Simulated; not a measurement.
# How many bands does the GW gap of Si3NiP4 (I-42m) need?, part 2 of 2

Aim: see how the G0W0 gap of Si3NiP4 (I-42m) on LDA moves with empty bands and screening cutoff, and what each rung costs.

G0W0 on LDA, plane waves, PAW. Known limits of the many-body steps: not at the basis limit; no spin polarisation; d states lean on the start; coarse k mesh.

So far. Step 4 (1091 empty bands, screening to 230 eV): Against the run with 4×4×4 mesh, 507 empty bands, screening to 138 eV, the gap moves by +0.03 eV.

In doubt: one-shot GW on d or f shells is unsure (steps 2, 3, 4, 5, 6), so the values of those runs are not to be relied on.

### 5. Changing the frequency model: 4×4×4 mesh, 1091 empty bands, screening to 230 eV, plasmon pole

A plasmon pole stands in for the full frequency dependence of the screening; this run shows what that costs in accuracy.

The input, input.yaml:

```yaml
crystal:
  lattice:
    - [-2.5799, 2.5799, 5.175]
    - [2.5799, -2.5799, 5.175]
    - [2.5799, 2.5799, -5.175]
  atoms:
    - { symbol: Si, position: [0.5, 0.5, 0.0] }
    - { symbol: Si, position: [0.25, 0.75, 0.5] }
    - { symbol: Si, position: [0.75, 0.25, 0.5] }
    - { symbol: Ni, position: [0.0, 0.0, 0.0] }
    - { symbol: P, position: [0.6386, 0.1242, 0.0] }
    - { symbol: P, position: [0.8758, 0.8758, 0.5144] }
    - { symbol: P, position: [0.1242, 0.6386, 0.0] }
    - { symbol: P, position: [0.3614, 0.3614, 0.4856] }
kpoints:
  mp_grid: { grid: [4, 4, 4] }
hamiltonian:
  xc: lda
scf:
  occupations: { method: fixed }
gw:
  n_empty_bands: 1091
  ecut_chi: 230.0
  qp_bands: [v2, c2]
  qp_kpoints: band_edges
  screening: { model: godby_needs }
```

Command:

```console
$ dft run input.yaml --threads 3 --pin off --max-ram 92160MiB --backend cuda --events-out ev --progress --plain --runs-dir out --devices 1 --max-vram 13GiB
```

Numbers of over 12 decimals in the logs are rounded to 6 here.

Output:

```text
GPUs: using 1 of 1 available (devices: 1).
[...]
GPU FFT provider: cuFFT
GPU libraries: cuBLAS 13.8.2, cuFFT 12.4.0, cuSOLVER 12.3.4
Crystal: 8 atoms, lattice volume = 137.777 Å³
Basis set: ecut = 420 eV, 2705 PW (Γ)
Bands: 33, of which v1, the nominal top of the filled ones, is band 25 counted from 1 (24 counted from 0)
Symmetry: 8 space group operations
[...]
k-points: 13 of 64 (time reversal used)
[...]
1    27     10.6293    -9.5474    -4.4429   -14.2917  0.7687    10.9314    10.9307  root
[...]
12    24      7.5892   -20.9874     2.5928   -18.4649  0.7411     7.6595     7.6595  root
    12    25      7.6803   -30.6169     4.4964   -26.5896  0.7055     8.1475     8.1494  root
    12    26      8.9090    -9.1674    -3.7486   -13.1641  0.7757     9.1575     9.1571  root
    12    27      9.0048   -15.5602    -2.3463   -18.3442  0.7533     9.4433     9.4425  root
[key lines of the parts left out:]
SCF converged after 8 iterations
Free energy (F): -10505.548452 eV
Fermi energy:    8.615041 eV
```

The job ended after 2.4 min (1 × NVIDIA H100 80GB HBM3 (shared by 6 runs) with 3 threads of AMD EPYC 7R13 (Zen 3), shared host; peak memory 9.1 GiB).

Numbers from this step:

| Property | Result |
| --- | --- |
| bands summed | 1116 |
| plasmon-pole fit frequency | 22.37 eV |
| RPA ε∞ on this mesh (eigenvalues) | 18.86, 18.86, 20.52 |
| plane waves in the screening matrix | 1065 |
| G0W0 gap on the mesh | 0.4006 eV |
| k of the valence top | 0, 0, 0 |
| k of the conduction bottom | -0.5, -0.5, -0.5 |
| starting gap on the mesh | 0.2940 eV |
| least direct G0W0 gap on the computed points | 0.7971 eV |

Against the run with 4×4×4 mesh, 1091 empty bands, screening to 230 eV, the gap moves by −0.09 eV.

### 6. Changing the files and raising the bands: 4×4×4 mesh, 1617 empty bands, screening to 299 eV, hard PAW files

Other atomic data (hard PAW) test the pseudisation: the cutoff goes from 420 to 920 eV, with the same valence electrons. Bands and screening cutoff change too, so the step is no clean test of the files.

input.yaml, as its differences from that of step 5:

```diff
@@ -18,2 +18,3 @@
   xc: lda
+  pseudopotentials: { kind: paw, source: dft }
 scf:
@@ -21,6 +22,6 @@
 gw:
-  n_empty_bands: 1091
-  ecut_chi: 230.0
+  n_empty_bands: 1617
+  ecut_chi: 299.0
   qp_bands: [v2, c2]
   qp_kpoints: band_edges
-  screening: { model: godby_needs }
+  screening: { model: contour_deformation }
```

Output:

```text
GPUs: using 1 of 1 available (devices: 1).
[...]
GPU FFT provider: cuFFT
GPU libraries: cuBLAS 13.8.2, cuFFT 12.4.0, cuSOLVER 12.3.4
Crystal: 8 atoms, lattice volume = 137.777 Å³
Basis set: ecut = 920 eV, 8717 PW (Γ)
Bands: 33, of which v1, the nominal top of the filled ones, is band 25 counted from 1 (24 counted from 0)
Symmetry: 8 space group operations
[...]
k-points: 13 of 64 (time reversal used)
[...]
1    27     10.6658    -9.5372    -4.5466   -14.2876  0.7383    10.8706    10.8696  root
[...]
12    24      7.6250   -20.9801     2.4307   -18.4639  0.6975     7.5393     7.5395  root
    12    25      7.7164   -30.6176     4.1728   -26.5919  0.6539     7.8626     7.8634  root
    12    26      8.9451    -9.1469    -3.8305   -13.1546  0.7566     9.1229     9.1223  root
    12    27      9.0415   -15.5302    -2.5416   -18.3277  0.7317     9.2982     9.2974  root
[key lines of the parts left out:]
SCF converged after 15 iterations
Free energy (F): -10505.341719 eV
Fermi energy:    8.651057 eV
```

Wall time 5.8 min (1 × NVIDIA H100 80GB HBM3 (shared by 6 runs) with 3 threads); peak memory 10 GiB.

This step gave:

```
bands summed                                 : 1642
RPA ε∞ on this mesh (eigenvalues)            : 18.84, 18.84, 20.50
plane waves in the screening matrix          : 1599
G0W0 gap on the mesh                         : 0.5613 eV
k of the valence top                         : 0, 0, 0
k of the conduction bottom                   : -0.5, -0.5, -0.5
starting gap on the mesh                     : 0.2940 eV
least direct G0W0 gap on the computed points : 0.8003 eV
```

Against the run with 4×4×4 mesh, 1091 empty bands, screening to 230 eV, the gap moves by +0.07 eV.

### 7. Side by side

Times are wall times on 1 × NVIDIA H100 80GB HBM3 (shared by 6 runs) with 3 threads of AMD EPYC 7R13 (Zen 3), shared host, good to a factor of about two.

| mesh | files | frequency | bands summed | cutoff (eV) | start (eV) | G0W0 (eV) | time | host memory (GiB) |
| --- | --- | --- | --- | --- | --- | --- | --- | --- |
| 4×4×4 | default PAW | contour deformation | 204 | 69 | 0.294 | 0.445 | 19 s | 1.3 |
| 4×4×4 | default PAW | contour deformation | 532 | 138 | 0.294 | 0.468 | 41 s | 2.0 |
| 4×4×4 | default PAW | contour deformation | 1116 | 230 | 0.294 | 0.495 | 3.1 min | 4.6 |
| 4×4×4 | default PAW | plasmon pole | 1116 | 230 | 0.294 | 0.401 | 2.4 min | 9.1 |
| 4×4×4 | hard PAW | contour deformation | 1642 | 299 | 0.294 | 0.561 | 5.8 min | 10 |

How the two edges are built up, in eV (the quasiparticle level is the starting level plus Σx plus Σc less Vxc):

```csv
run,edge,start,Σx,Σc,Vxc,Z,QP
204 bands,valence top,8.62,-23.50,2.59,-21.23,0.72,8.94
204 bands,conduction bottom,8.91,-9.17,-3.52,-13.16,0.76,9.38
532 bands,valence top,8.62,-23.50,2.37,-21.23,0.72,8.72
532 bands,conduction bottom,8.91,-9.17,-3.71,-13.16,0.76,9.19
1116 bands,valence top,8.62,-23.50,2.28,-21.23,0.72,8.63
1116 bands,conduction bottom,8.91,-9.17,-3.78,-13.16,0.76,9.12
```

### 8. Summary of results

| Quantity | Value |
| --- | --- |
| 204 bands, 69 eV | 0.445 eV |
| 532 bands, 138 eV | 0.468 eV |
| 1116 bands, 230 eV | 0.495 eV |
| estimated limit in bands and cutoff | 0.52 eV |
| mesh and start | 4×4×4, LDA |

In words: A line in one over the bands through the two highest rungs gives 0.52 eV, +0.02 eV from the top rung; the pair below gives 0.48 eV, so the estimate is still climbing. The rungs stand 0.07 eV (204 bands), 0.05 eV (532 bands) and 0.02 eV (1116 bands) from it. From 204 to 1116 bands the gap moves by +0.05 eV while the time grows 9.8-fold. Σc changes by −0.31 eV at the valence top and −0.26 eV at the conduction bottom, so the levels themselves move more than the gap between them. The plasmon-pole model gives −0.09 eV against contour deformation, 47 % of the correction (the least direct gap moves by −0.01 eV). With hard PAW files and 1642 bands the gap is 0.56 eV; the line for the default PAW files gives 0.50 eV at that count, a difference of +0.06 eV that holds the line's own error too. The 4×4×4 mesh is coarse for this cell (its supercell is 25 Å along the shortest edge). The RPA ε∞ on it, from the LDA start, is 18.86 and 20.52; such meshes misread the long-range screening, most where the gap is narrow. The runs have no spin polarisation. For a closed low-spin shell that is the natural state; where a d or f shell is open it is a constraint, and the gap is then not the crystal's own. With d states at the gap, one-shot GW leans hard on its start.

[Paths, hosts, dates, memory and timing lines, banners, echoed tables and standing remarks are left out of the program output.]

[Logs are printed without paths, hosts, clocks, repeated set-up lines and the standing remarks that a program may print on its own settings, such as how far it seeks lower states.]

[Runs of the session that timed out or met a known fault of the program may be left out.]

[Cells called generated may have been cut or substituted from an entry of the Crystallography Open Database or the Materials Project.]

[Hosts, paths, dates, database ids (printed as entryN), source tags and the programs' standing remarks are cut or masked in the printed files.]
